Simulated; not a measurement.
# P_Zn in ZnP2O6 (C2/c), charge 0

Wanted: the geometry of P_Zn at charge 0 in ZnP2O6 (C2/c), and the states that it brings. We take a cell of 72 host atoms with 1 Zn taken out and 1 P put in.

Main program and level: unnamed code; plane-wave PAW DFT, PBEsol and LDA; relaxation and single points of a defect supercell.

## 1. Set-up

The cell holds 72 atoms: 7 Zn, 17 P and 48 O. Cell: a = 10.196 Å, b = 9.464 Å, c = 13.214 Å, α = 50.2°, β = 61.9°, γ = 84.4°. It derives from ZnP2O6 (space group C2/c). Nearest the centre at fractional (0.684, 0.566, 0.434): P3 at 0.00 Å, O28 at 2.00 Å, O31 at 2.00 Å, O68 at 2.04 Å, O71 at 2.04 Å, O45 at 2.22 Å, O43 at 2.22 Å, P24 at 3.13 Å.

Known beforehand: the electronic dielectric constant, (2.92, 3.00, 2.95), and the static one, principal values (6.01, 7.97, 7.97), from a response run on this crystal (DFPT, PBEsol) at that run's own cell.

The cell's shortest repeat is 9.5 Å.

The total moment is held at 1 μB.

## 2. Relaxing the atoms, PBEsol

Random displacements of about 0.05 Å break the site symmetry at the start, so that the relaxation can reach a distorted minimum if there is one. Forces are taken at one point at (¼, ¼, ¼). The electron count is odd, so at least one spin is unpaired; this run locks the moment at 1 μB.

Contents of q0_M1.relax/input.yaml:

```yaml
crystal:
  lattice:
    - [-1.57311879, 8.88955154, 4.73855647]
    - [8.20324943, 0.0, 4.7203215]
    - [9.77636822, 8.88955154, -0.01823498]
  atoms:
    - { symbol: Zn, position: [0.18413438, 0.06586562, 0.43413438] }
    - { symbol: Zn, position: [0.18413438, 0.06586562, 0.93413438] }
    - { symbol: Zn, position: [0.68413438, 0.56586562, 0.43413438] }
    - { symbol: Zn, position: [0.68413438, 0.56586562, 0.93413438] }
    - { symbol: Zn, position: [0.31586562, 0.43413438, 0.06586562] }
    - { symbol: Zn, position: [0.31586562, 0.43413438, 0.56586562] }
    - { symbol: Zn, position: [0.81586562, 0.93413438, 0.06586562] }
    - { symbol: Zn, position: [0.81586562, 0.93413438, 0.56586562] }
    - { symbol: P, position: [0.21996012, 0.02428816, 0.1899619] }
    - { symbol: P, position: [0.21996012, 0.02428816, 0.6899619] }
    - { symbol: P, position: [0.71996012, 0.52428816, 0.1899619] }
    - { symbol: P, position: [0.71996012, 0.52428816, 0.6899619] }
    - { symbol: P, position: [0.4399619, 0.81578982, 0.46996012] }
    - { symbol: P, position: [0.4399619, 0.81578982, 0.96996012] }
    - { symbol: P, position: [0.9399619, 0.31578982, 0.46996012] }
    - { symbol: P, position: [0.9399619, 0.31578982, 0.96996012] }
    - { symbol: P, position: [0.28003988, 0.47571184, 0.3100381] }
    - { symbol: P, position: [0.28003988, 0.47571184, 0.8100381] }
    - { symbol: P, position: [0.78003988, 0.97571184, 0.3100381] }
    - { symbol: P, position: [0.78003988, 0.97571184, 0.8100381] }
    - { symbol: P, position: [0.0600381, 0.68421018, 0.03003988] }
    - { symbol: P, position: [0.0600381, 0.68421018, 0.53003988] }
    - { symbol: P, position: [0.5600381, 0.18421018, 0.03003988] }
    - { symbol: P, position: [0.5600381, 0.18421018, 0.53003988] }
    - { symbol: O, position: [0.14922367, 0.0433204, 0.10707653] }
    - { symbol: O, position: [0.14922367, 0.0433204, 0.60707653] }
    - { symbol: O, position: [0.64922367, 0.5433204, 0.10707653] }
    - { symbol: O, position: [0.64922367, 0.5433204, 0.60707653] }
    - { symbol: O, position: [0.35707653, 0.95037941, 0.39922367] }
    - { symbol: O, position: [0.35707653, 0.95037941, 0.89922367] }
    - { symbol: O, position: [0.85707653, 0.45037941, 0.39922367] }
    - { symbol: O, position: [0.85707653, 0.45037941, 0.89922367] }
    - { symbol: O, position: [0.35077633, 0.4566796, 0.39292347] }
    - { symbol: O, position: [0.35077633, 0.4566796, 0.89292347] }
    - { symbol: O, position: [0.85077633, 0.9566796, 0.39292347] }
    - { symbol: O, position: [0.85077633, 0.9566796, 0.89292347] }
    - { symbol: O, position: [0.14292347, 0.54962059, 0.10077633] }
    - { symbol: O, position: [0.14292347, 0.54962059, 0.60077633] }
    - { symbol: O, position: [0.64292347, 0.04962059, 0.10077633] }
    - { symbol: O, position: [0.64292347, 0.04962059, 0.60077633] }
    - { symbol: O, position: [0.19737734, 0.14712822, 0.22947684] }
    - { symbol: O, position: [0.19737734, 0.14712822, 0.72947684] }
    - { symbol: O, position: [0.69737734, 0.64712822, 0.22947684] }
    - { symbol: O, position: [0.69737734, 0.64712822, 0.72947684] }
    - { symbol: O, position: [0.47947684, 0.6760176, 0.44737734] }
    - { symbol: O, position: [0.47947684, 0.6760176, 0.94737734] }
    - { symbol: O, position: [0.97947684, 0.1760176, 0.44737734] }
    - { symbol: O, position: [0.97947684, 0.1760176, 0.94737734] }
    - { symbol: O, position: [0.09663666, 0.44198595, 0.40989306] }
    - { symbol: O, position: [0.09663666, 0.44198595, 0.90989306] }
    - { symbol: O, position: [0.59663666, 0.94198595, 0.40989306] }
    - { symbol: O, position: [0.59663666, 0.94198595, 0.90989306] }
    - { symbol: O, position: [0.15989306, 0.80148433, 0.34663666] }
    - { symbol: O, position: [0.15989306, 0.80148433, 0.84663666] }
    - { symbol: O, position: [0.65989306, 0.30148433, 0.34663666] }
    - { symbol: O, position: [0.65989306, 0.30148433, 0.84663666] }
    - { symbol: O, position: [0.40336334, 0.05801405, 0.09010694] }
    - { symbol: O, position: [0.40336334, 0.05801405, 0.59010694] }
    - { symbol: O, position: [0.90336334, 0.55801405, 0.09010694] }
    - { symbol: O, position: [0.90336334, 0.55801405, 0.59010694] }
    - { symbol: O, position: [0.34010694, 0.69851567, 0.15336334] }
    - { symbol: O, position: [0.34010694, 0.69851567, 0.65336334] }
    - { symbol: O, position: [0.84010694, 0.19851567, 0.15336334] }
    - { symbol: O, position: [0.84010694, 0.19851567, 0.65336334] }
    - { symbol: O, position: [0.02052316, 0.8239824, 0.05262266] }
    - { symbol: O, position: [0.02052316, 0.8239824, 0.55262266] }
    - { symbol: O, position: [0.52052316, 0.3239824, 0.05262266] }
    - { symbol: O, position: [0.52052316, 0.3239824, 0.55262266] }
    - { symbol: O, position: [0.30262266, 0.35287178, 0.27052316] }
    - { symbol: O, position: [0.30262266, 0.35287178, 0.77052316] }
    - { symbol: O, position: [0.80262266, 0.85287178, 0.27052316] }
    - { symbol: O, position: [0.80262266, 0.85287178, 0.77052316] }
  supercell: [1, 1, 1]
  defects: [{ substitution: { at: 2, symbol: P } }]
basis:
  ecutwfc: 420
  xc_grid: 2
hamiltonian:
  xc: pbesol
kpoints:
  mp_grid: { grid: [1, 1, 1], shift: [0.25, 0.25, 0.25] }
magnetization:
  spin_polarized: true
  initial_magnetization: 1
  spin_locking: { lock_magnetization: hard }
scf:
  occupations: { method: fixed }
  max_iter: 80
output:
  forces: true
  charged_corrections:
    epsilon: [2.92, 3.0, 2.95]
    static_epsilon: [[6.07, 0.0, -0.33], [0.0, 7.97, 0.0], [-0.33, 0.0, 7.91]]
relax:
  f_tol: 0.02
  max_steps: 80
  random_displacement: { amplitude: 0.05, seed: 4686 }
checkpoint:
  write: "../q0_M1.relax.run"
  compress: false
  write_wavefunctions: true
  write_every: 100000
```

On the command line:

```sh
$ dft run input.yaml --threads 4 --pin off --max-ram 7536MiB --backend cpu --events-out ev --progress --plain --runs-dir out
```

Numbers of over 12 decimals in the logs are rounded to 6 here.

What it wrote:

```text
[... repeated set-up lines and file paths are left out, and long positions are rounded to six places ...]
Engine: dft, aarch64-unknown-linux-gnu
Pseudopotentials: kind: paw
Pseudopotential: Zn, paw, valence charge 12, recommended cutoff 420 eV (normal), Zn.paw
Pseudopotential: P, paw, valence charge 5, recommended cutoff 420 eV (normal), P.paw
Pseudopotential: O, paw, valence charge 6, recommended cutoff 420 eV (normal), O.paw
Functional definition: PBEsol
  exchange = pbesol_x
  correlation = pbesol_c
Crystal: 72 atoms, lattice volume = 823.122 Å³
Basis set: ecut = 420 eV, 16069 PW (Γ), exchange–correlation on 144×128×180 points (8 copies of the dense FFT grid, shifted against one another)
Bands: 301, of which v1, the nominal top of the filled ones, is band 229 counted from 1 (228 counted from 0)
Symmetry: 1 space group operations
k-points: 1
Non-local potential: Zn, projectors of the file, l = 0: 2, l = 1: 2, l = 2: 3, l = 3: 1
Non-local potential: P, projectors of the file, l = 0: 2, l = 1: 2, l = 2: 2
Non-local potential: O, projectors of the file, l = 0: 2, l = 1: 2, l = 2: 1
PAW form: soft (Blöchl's): semilocal exchange-correlation on the pseudo side does not see the compensation charge
PAW frozen core: Zn, regenerated for the run's functional, and the local potential with it (the file was generated under x = pbe(κ = 0.804, μ = 0.219515), c = pbe(β = 0.066725))
PAW frozen core: P, regenerated for the run's functional, and the local potential with it (the file was generated under x = pbe(κ = 0.804, μ = 0.219515), c = pbe(β = 0.066725))
PAW frozen core: O, regenerated for the run's functional, and the local potential with it (the file was generated under x = pbe(κ = 0.804, μ = 0.219515), c = pbe(β = 0.066725))
PAW one-centre angular grid: Zn, 590 points (default); XC on 64 Gauss nodes
PAW one-centre angular grid: P, 110 points (default); XC on 64 Gauss nodes
PAW one-centre angular grid: O, 110 points (default); XC on 64 Gauss nodes
Initial density: superposition of atomic densities (chi_scale 0.1, normalization cell, long waves kept (reshape's long-wave potential 0.65 eV rms))
Starting moments: Σ|m| = 1 μB on 72 of 72 sites
Initial wavefunctions: pseudopotential atomic-orbital guess
Functional: x = pbesol(κ = 0.804, μ = 0.123457), c = pbesol(β = 0.046)
SCF iter   1: F=—  HF=-62527.633203 eV  |F-HF|=—  |Δ(HF+E_count)|=         —  Δρ=6.33e-2 (↑6.22e-2 ↓6.33e-2)  dr2=1.28e2  dr2_m=2.01e-2  M=1.000 μB ∫|m|=1.021 μB  β_m=0.30  ethr=3.10e-3  ⟨swp⟩=5.0  Hψ=2114  notcnv=0  defer=132
preconditioner: auto → Resta (q_TF=auto, 2.473 Å⁻¹)  ε∞=3.5  [insulator: Δε(μ)=0.634 eV  Ē_g=17.481 eV  n_scr=192 (ndim 8)  ℏωp=27.7 eV  f_vac=0.062  ε∞_Penn≈3.5]
spin=Collinear: Resta preconditioning applied to the charge; magnetization (m = ρ↑ − ρ↓) channel mixes plain (no charge-response kernel on spin).
SCF iter   2: F=—  HF=-62498.242656 eV  |F-HF|=—  |Δ(HF+E_count)|=    2.94e1  Δρ=3.41e-2 (↑3.31e-2 ↓3.41e-2)  dr2=3.88e1  dr2_m=5.80e-3  M=1.000 μB ∫|m|=1.022 μB  β_m=0.44  ethr=3.10e-3  ⟨swp⟩=3.0  Hψ=1072  notcnv=0  defer=138
SCF iter   3: F=—  HF=-62487.312370 eV  |F-HF|=—  |Δ(HF+E_count)|=    1.09e1  Δρ=1.52e-2 (↑1.52e-2 ↓1.21e-2)  dr2=4.72e0  dr2_m=1.64e-1  M=1.000 μB ∫|m|=1.060 μB  β_m=0.58  ethr=3.10e-3  ⟨swp⟩=3.0  Hψ=995  notcnv=0  defer=140
SCF iter   4: F=—  HF=-62486.337017 eV  |F-HF|=—  |Δ(HF+E_count)|=   9.75e-1  Δρ=6.58e-3 (↑6.58e-3 ↓4.83e-3)  dr2=1.73e0  dr2_m=3.04e-2  M=1.000 μB ∫|m|=1.036 μB  β_m=0.56  ethr=1.03e-3  ⟨swp⟩=4.5  Hψ=991  notcnv=0  defer=140
SCF iter   5: F=—  HF=-62486.217619 eV  |F-HF|=—  |Δ(HF+E_count)|=   1.19e-1  Δρ=3.96e-3 (↑3.96e-3 ↓1.99e-3)  dr2=3.52e-1  dr2_m=2.40e-2  M=1.000 μB ∫|m|=1.054 μB  β_m=0.71  ethr=3.77e-4  ⟨swp⟩=4.0  Hψ=946  notcnv=0  defer=141
SCF iter   6: F=—  HF=-62486.236217 eV  |F-HF|=—  |Δ(HF+E_count)|=   1.86e-2  Δρ=1.50e-3 (↑1.50e-3 ↓1.14e-3)  dr2=5.30e-2  dr2_m=1.88e-3  M=1.000 μB ∫|m|=1.052 μB  β_m=0.64  ethr=7.71e-5  ⟨swp⟩=4.0  Hψ=788  notcnv=0  defer=141
SCF iter   7: F=—  HF=-62486.227936 eV  |F-HF|=—  |Δ(HF+E_count)|=   8.28e-3  Δρ=6.77e-4 (↑6.77e-4 ↓3.92e-4)  dr2=7.06e-3  dr2_m=6.33e-4  M=1.000 μB ∫|m|=1.051 μB  β_m=0.63  ethr=1.16e-5  ⟨swp⟩=3.5  Hψ=974  notcnv=0  defer=141
SCF iter   8: F=—  HF=-62486.228476 eV  |F-HF|=—  |Δ(HF+E_count)|=   5.39e-4  Δρ=3.82e-4 (↑3.82e-4 ↓1.29e-4)  dr2=2.30e-3  dr2_m=2.57e-4  M=1.000 μB ∫|m|=1.052 μB  β_m=0.81  ethr=1.55e-6  ⟨swp⟩=3.0  Hψ=1015  notcnv=0  defer=141
SCF iter   9: F=—  HF=-62486.229547 eV  |F-HF|=—  |Δ(HF+E_count)|=   1.07e-3  Δρ=1.46e-4 (↑1.46e-4 ↓1.23e-4)  dr2=5.11e-4  dr2_m=1.62e-5  M=1.000 μB ∫|m|=1.052 μB  β_m=0.68  ethr=5.02e-7  ⟨swp⟩=2.5  Hψ=849  notcnv=0  defer=141
SCF iter  10: F=—  HF=-62486.229510 eV  |F-HF|=—  |Δ(HF+E_count)|=   3.71e-5  Δρ=5.73e-5 (↑5.73e-5 ↓3.10e-5)  dr2=7.85e-5  dr2_m=4.52e-6  M=1.000 μB ∫|m|=1.052 μB  β_m=0.73  ethr=1.12e-7  ⟨swp⟩=2.5  Hψ=864  notcnv=0  defer=141
SCF iter  11: F=—  HF=-62486.229545 eV  |F-HF|=—  |Δ(HF+E_count)|=   3.51e-5  Δρ=1.63e-5 (↑1.63e-5 ↓1.34e-5)  dr2=7.51e-6  dr2_m=2.24e-7  M=1.000 μB ∫|m|=1.052 μB  β_m=0.71  ethr=2.19e-9  ⟨swp⟩=3.5  Hψ=2021  notcnv=0
SCF iter  12: F=—  HF=-62486.229550 eV  |F-HF|=—  |Δ(HF+E_count)|=   4.55e-6  Δρ=8.70e-6 (↑8.70e-6 ↓6.23e-6)  dr2=1.78e-6  dr2_m=8.36e-8  M=1.000 μB ∫|m|=1.052 μB  β_m=0.70  ethr=1.64e-9  ⟨swp⟩=4.0  Hψ=1429  notcnv=0
SCF iter  13: F=—  HF=-62486.229551 eV  |F-HF|=—  |Δ(HF+E_count)|=   1.54e-6  Δρ=7.11e-6 (↑7.11e-6 ↓3.01e-6)  dr2=1.02e-6  dr2_m=6.93e-8  M=1.000 μB ∫|m|=1.052 μB  β_m=0.69  ethr=3.89e-10  ⟨swp⟩=4.0  Hψ=1395  notcnv=0
SCF iter  14: F=-62486.229552 eV  HF=-62486.229552 eV  |F-HF|=4.44e-8  |Δ(HF+E_count)|=   2.94e-7  Δρ=1.55e-6 (↑1.55e-6 ↓1.40e-6)  dr2=8.06e-8  dr2_m=5.24e-10  M=1.000 μB ∫|m|=1.052 μB  ethr=2.24e-10  ⟨swp⟩=3.0  Hψ=1069  notcnv=0
SCF 1 converged in 14 iterations: F = -62486.229552 eV  dr2 = 8.06e-8
  greatest PAW one-centre occupation: 0.993 electrons in one spin orbital (limit 2), on the Zn atom at site 3 (counted from 0), in its partial waves of l = 2
relax step   1: F+E_penalty+E_count = -62486.22955160 eV  Δ(F+E_penalty+E_count) = +0.000e0 eV  max|allowed force component| = 5.228e0 eV/Å  Δτ_max = 0.0000 Å  (14 SCF iters, dr2 threshold 1.00e-5 eV, accepted)
[... the SCF cycles and remarks between the steps are left out from here to the last step ...]
relax step   2: F+E_penalty+E_count = -62488.11930006 eV  Δ(F+E_penalty+E_count) = -1.890e0 eV  max|allowed force component| = 3.184e0 eV/Å  Δτ_max = 0.0776 Å  (6 SCF iters, dr2 threshold 1.00e-4 eV, accepted)
[...]
relax step   9: F+E_penalty+E_count = -62490.41997900 eV  Δ(F+E_penalty+E_count) = +4.194e-3 eV  max|allowed force component| = 6.466e-1 eV/Å  Δτ_max = 0.1000 Å  (6 SCF iters, dr2 threshold 4.40e-5 eV, rejected (line search))
relax step  10: F+E_penalty+E_count = -62490.44672370 eV  Δ(F+E_penalty+E_count) = -2.255e-2 eV  max|allowed force component| = 1.610e-1 eV/Å  Δτ_max = 0.0500 Å  (10 SCF iters, accepted)
relax step  11: F+E_penalty+E_count = -62490.45440391 eV  Δ(F+E_penalty+E_count) = -7.680e-3 eV  max|allowed force component| = 9.816e-2 eV/Å  Δτ_max = 0.0500 Å  (6 SCF iters, dr2 threshold 3.77e-6 eV, accepted)
relax step  12: F+E_penalty+E_count = -62490.45638310 eV  Δ(F+E_penalty+E_count) = -1.979e-3 eV  max|allowed force component| = 8.431e-2 eV/Å  Δτ_max = 0.0232 Å  (7 SCF iters, dr2 threshold 1.40e-6 eV, accepted)
relax step  13: F+E_penalty+E_count = -62490.44667783 eV  Δ(F+E_penalty+E_count) = +9.705e-3 eV  max|allowed force component| = 2.107e-1 eV/Å  Δτ_max = 0.0477 Å  (7 SCF iters, dr2 threshold 2.64e-6 eV, rejected (line search))
relax step  14: F+E_penalty+E_count = -62490.45783771 eV  Δ(F+E_penalty+E_count) = -1.455e-3 eV  max|allowed force component| = 2.184e-2 eV/Å  Δτ_max = 0.0088 Å  (9 SCF iters, accepted)
relax step  15: F+E_penalty+E_count = -62490.45684923 eV  Δ(F+E_penalty+E_count) = +9.885e-4 eV  max|allowed force component| = 7.032e-2 eV/Å  Δτ_max = 0.0253 Å  (8 SCF iters, rejected (line search))
SCF iter   1: F=—  HF=-62490.460367 eV  |F-HF|=—  |Δ(HF+E_count)|=         —  Δρ=7.32e-4 (↑7.32e-4 ↓7.10e-4)  dr2=6.69e-3  dr2_m=9.96e-5  M=1.000 μB ∫|m|=1.058 μB  β_m=0.30  ethr=1.30e-5  ⟨swp⟩=6.0  Hψ=1214  notcnv=0  defer=141
SCF iter   2: F=—  HF=-62490.459200 eV  |F-HF|=—  |Δ(HF+E_count)|=   1.17e-3  Δρ=5.10e-4 (↑5.10e-4 ↓4.92e-4)  dr2=3.21e-3  dr2_m=5.61e-5  M=1.000 μB ∫|m|=1.058 μB  β_m=0.62  ethr=1.46e-6  ⟨swp⟩=2.0  Hψ=741  notcnv=0  defer=141
SCF iter   3: F=—  HF=-62490.458269 eV  |F-HF|=—  |Δ(HF+E_count)|=   9.32e-4  Δρ=7.27e-5 (↑7.27e-5 ↓6.86e-5)  dr2=8.80e-5  dr2_m=1.57e-6  M=1.000 μB ∫|m|=1.058 μB  β_m=0.64  ethr=7.03e-7  ⟨swp⟩=2.5  Hψ=821  notcnv=0  defer=141
SCF iter   4: F=—  HF=-62490.458271 eV  |F-HF|=—  |Δ(HF+E_count)|=   2.15e-6  Δρ=2.77e-5 (↑2.77e-5 ↓2.65e-5)  dr2=1.53e-5  dr2_m=3.28e-7  M=1.000 μB ∫|m|=1.058 μB  β_m=0.71  ethr=1.92e-8  ⟨swp⟩=3.0  Hψ=1082  notcnv=0  defer=140
SCF iter   5: F=—  HF=-62490.458273 eV  |F-HF|=—  |Δ(HF+E_count)|=   1.80e-6  Δρ=8.75e-6 (↑8.75e-6 ↓8.48e-6)  dr2=2.40e-6  dr2_m=4.20e-8  M=1.000 μB ∫|m|=1.058 μB  β_m=0.70  ethr=3.34e-9  ⟨swp⟩=2.5  Hψ=836  notcnv=0  defer=140
SCF iter   6: F=—  HF=-62490.458273 eV  |F-HF|=—  |Δ(HF+E_count)|=   3.47e-7  Δρ=4.02e-6 (↑4.02e-6 ↓3.99e-6)  dr2=4.62e-7  dr2_m=3.90e-9  M=1.000 μB ∫|m|=1.058 μB  β_m=0.71  ethr=5.25e-10  ⟨swp⟩=3.0  Hψ=837  notcnv=0  defer=140
SCF iter   7: F=—  HF=-62490.458273 eV  |F-HF|=—  |Δ(HF+E_count)|=   4.71e-8  Δρ=1.94e-6 (↑1.94e-6 ↓1.90e-6)  dr2=1.13e-7  dr2_m=6.89e-10  M=1.000 μB ∫|m|=1.058 μB  β_m=0.74  ethr=2.19e-11  ⟨swp⟩=5.0  Hψ=1952  notcnv=0
SCF iter   8: F=-62490.458273 eV  HF=-62490.458273 eV  |F-HF|=5.82e-11  |Δ(HF+E_count)|=   3.96e-8  Δρ=8.05e-7 (↑8.05e-7 ↓8.04e-7)  dr2=2.10e-8  dr2_m=7.10e-11  M=1.000 μB ∫|m|=1.058 μB  ethr=2.19e-11  ⟨swp⟩=4.5  Hψ=1539  notcnv=0
SCF 16 converged in 8 iterations: F = -62490.458273 eV  dr2 = 2.10e-8
relax step  16: F+E_penalty+E_count = -62490.45827329 eV  Δ(F+E_penalty+E_count) = -4.356e-4 eV  max|allowed force component| = 1.414e-2 eV/Å  Δτ_max = 0.0090 Å  (8 SCF iters, accepted)
NSCF: frozen V_eff on 1 k-points
the band table was solved once a step of the walk had ended and its energy, with any forces and stress, was formed, with the checks that follow a solve (2915 applications of the Hamiltonian). They found nothing against the state; [...]
SCF converged after 8 iterations
Stability checked in part: among states of this total moment the steps that led to this state did not find it unstable. No probe was made; neither looks for a lower state of another moment (fixed_total_moment; see scf.lower_state_search)
Magnetization: 1.0000 μB (229.0000 up, 228.0000 down)
Absolute magnetization: 1.0607 μB (∫|ρ↑−ρ↓|, with the PAW one-centre terms)
Spin contamination: 0.0041 ħ² per cell (⟨S²⟩ above its minimum at these occupations)
Per-site moments (μB) at R_I (Å): [(0.000227227, 0.801426), (6.685724744800461e-6, 0.823052), (0.209876, 0.725371), [... 69 left out ...]
Free energy (F): -62490.458273 eV
Harris-Foulkes:  -62490.458273 eV  (|F-HF|=5.82e-11)
Internal energy: -62490.458273 eV  (E = F + TS)
E sigma→0 (E₀):  -62490.458273 eV
Fermi energy:    7.155491 (↑ 7.155491, ↓ 5.141053) eV
--- Per-component energies (eV) ---
  E_band       = -1163.453867
  E_kinetic    = 10740.963047
  E_local      = -36653.949352  (includes V_loc(G=0)·N_el)
  E_nonlocal   = 7219.974892
  E_hartree    = 14091.390083
  E_xc         = -5501.505126
  E_vxc        = -5910.538069  (∫ρ·V_xc dr)
  E_paw        = -29350.524888  (= ΣΔE_a)
  E_vpaw       = -4742.800421  (= ΣTr[D̂ρ^β])
  E_aug_tail   = 0.117289  (compensation charges beyond the density's cutoff)
  E_ewald      = -23044.983156
  E_core_change = 8.058937  (= ΣΔE_core)
  E_smearing   = -0.000000  (= −TS)
  E_closure    = 0.000000  (closes the sum)
  Σ components = -62490.458273   (vs F -62490.458273, Δ=0.00e0)
--- Forces (eV/Å), atoms counted from 1 ---
  atom   1  Zn     0.00134973     0.00296779    -0.00114798
  atom   2  Zn     0.00016833    -0.00283763     0.00157435
  atom   3  P      0.00061372     0.00342181     0.00779180
  [... 2 atoms left out ...]
  atom   6  Zn    -0.00291809     0.00751474     0.00186270
  [... 12 atoms left out ...]
  atom  19  P     -0.00510038    -0.00241622    -0.00123303
  [... 4 atoms left out ...]
  atom  24  P     -0.00633963     0.00058846    -0.00178246
  [... 3 atoms left out ...]
  atom  28  O      0.00820225     0.00518877    -0.00103651
  [... 2 atoms left out ...]
  atom  31  O     -0.00266474     0.00290621    -0.00336462
  [... 11 atoms left out ...]
  atom  43  O      0.00071980     0.00302376    -0.00447039
  [... 1 atom left out ...]
  atom  45  O      0.00486156    -0.00003729     0.00456660
  [... 22 atoms left out ...]
  atom  68  O      0.00365959    -0.01166605    -0.00678814
  [... 2 atoms left out ...]
  atom  71  O      0.00191372    -0.00021120     0.00166768
  [... 1 atom left out ...]
  max |Σ_I F_I| component: 8.89e-5 eV/Å
--- Band table (eV) ---
  k-point 0 ↑: bands = ["-17.6552", "-17.5240", "-17.1678", "-17.0490", [... 293 left out ...] "15.3487", "15.3776", "15.4664", "15.4942"]
  k-point 0 ↓: bands = ["-17.6434", "-17.5153", "-17.1669", "-17.0448", [... 293 left out ...] "15.3789", "15.4051", "15.4845", "15.5062"]
--- Relaxed structure (16 steps of the walk, 12 accepted, 0 SCFs on fresh bases) ---
  F+E_penalty+E_count = -62490.45827329 eV   max|allowed force component| = 1.414e-2 eV/Å
  atoms:
    - { symbol: Zn, position: [0.189397, 0.066175, 0.431362] }
    - { symbol: Zn, position: [0.181398, 0.069638, 0.933758] }
    - { symbol: P, position: [0.682118, 0.471882, 0.494248] }
    [... 2 atoms left out ...]
    - { symbol: Zn, position: [0.304477, 0.446727, 0.564285] }
    [... 12 atoms left out ...]
    - { symbol: P, position: [0.784517, 0.978054, 0.305401] }
    [... 4 atoms left out ...]
    - { symbol: P, position: [0.569021, 0.171603, 0.518884] }
    [... 3 atoms left out ...]
    - { symbol: O, position: [0.619591, 0.583637, 0.623067] }
    [... 2 atoms left out ...]
    - { symbol: O, position: [0.850069, 0.425760, 0.403239] }
    [... 11 atoms left out ...]
    - { symbol: O, position: [0.695376, 0.640851, 0.226671] }
    [... 1 atom left out ...]
    - { symbol: O, position: [0.469460, 0.676726, 0.445690] }
    [... 22 atoms left out ...]
    - { symbol: O, position: [0.538033, 0.313149, 0.544429] }
    [... 2 atoms left out ...]
    - { symbol: O, position: [0.814469, 0.859688, 0.263346] }
    [... 1 atom left out ...]
```

Run time: 7.1 min. Hardware: 4 threads of Arm Neoverse V1, shared host; peak memory 2.9 GiB.

(Continued in part 2 of 2.)

[Logs are printed without paths, hosts, clocks, repeated set-up lines and the standing remarks that a program may print on its own settings, such as how far it seeks lower states.]

[Hosts, paths, dates, database ids (printed as entryN), source tags and the programs' standing remarks are cut or masked in the printed files.]

[A defect's name tells the site on which it was built; relaxed atoms can leave that site.]

[For some hosts the program warned that the k-mesh of the response run may be too coarse for force constants and the static dielectric constant; such warnings are not shown here.]
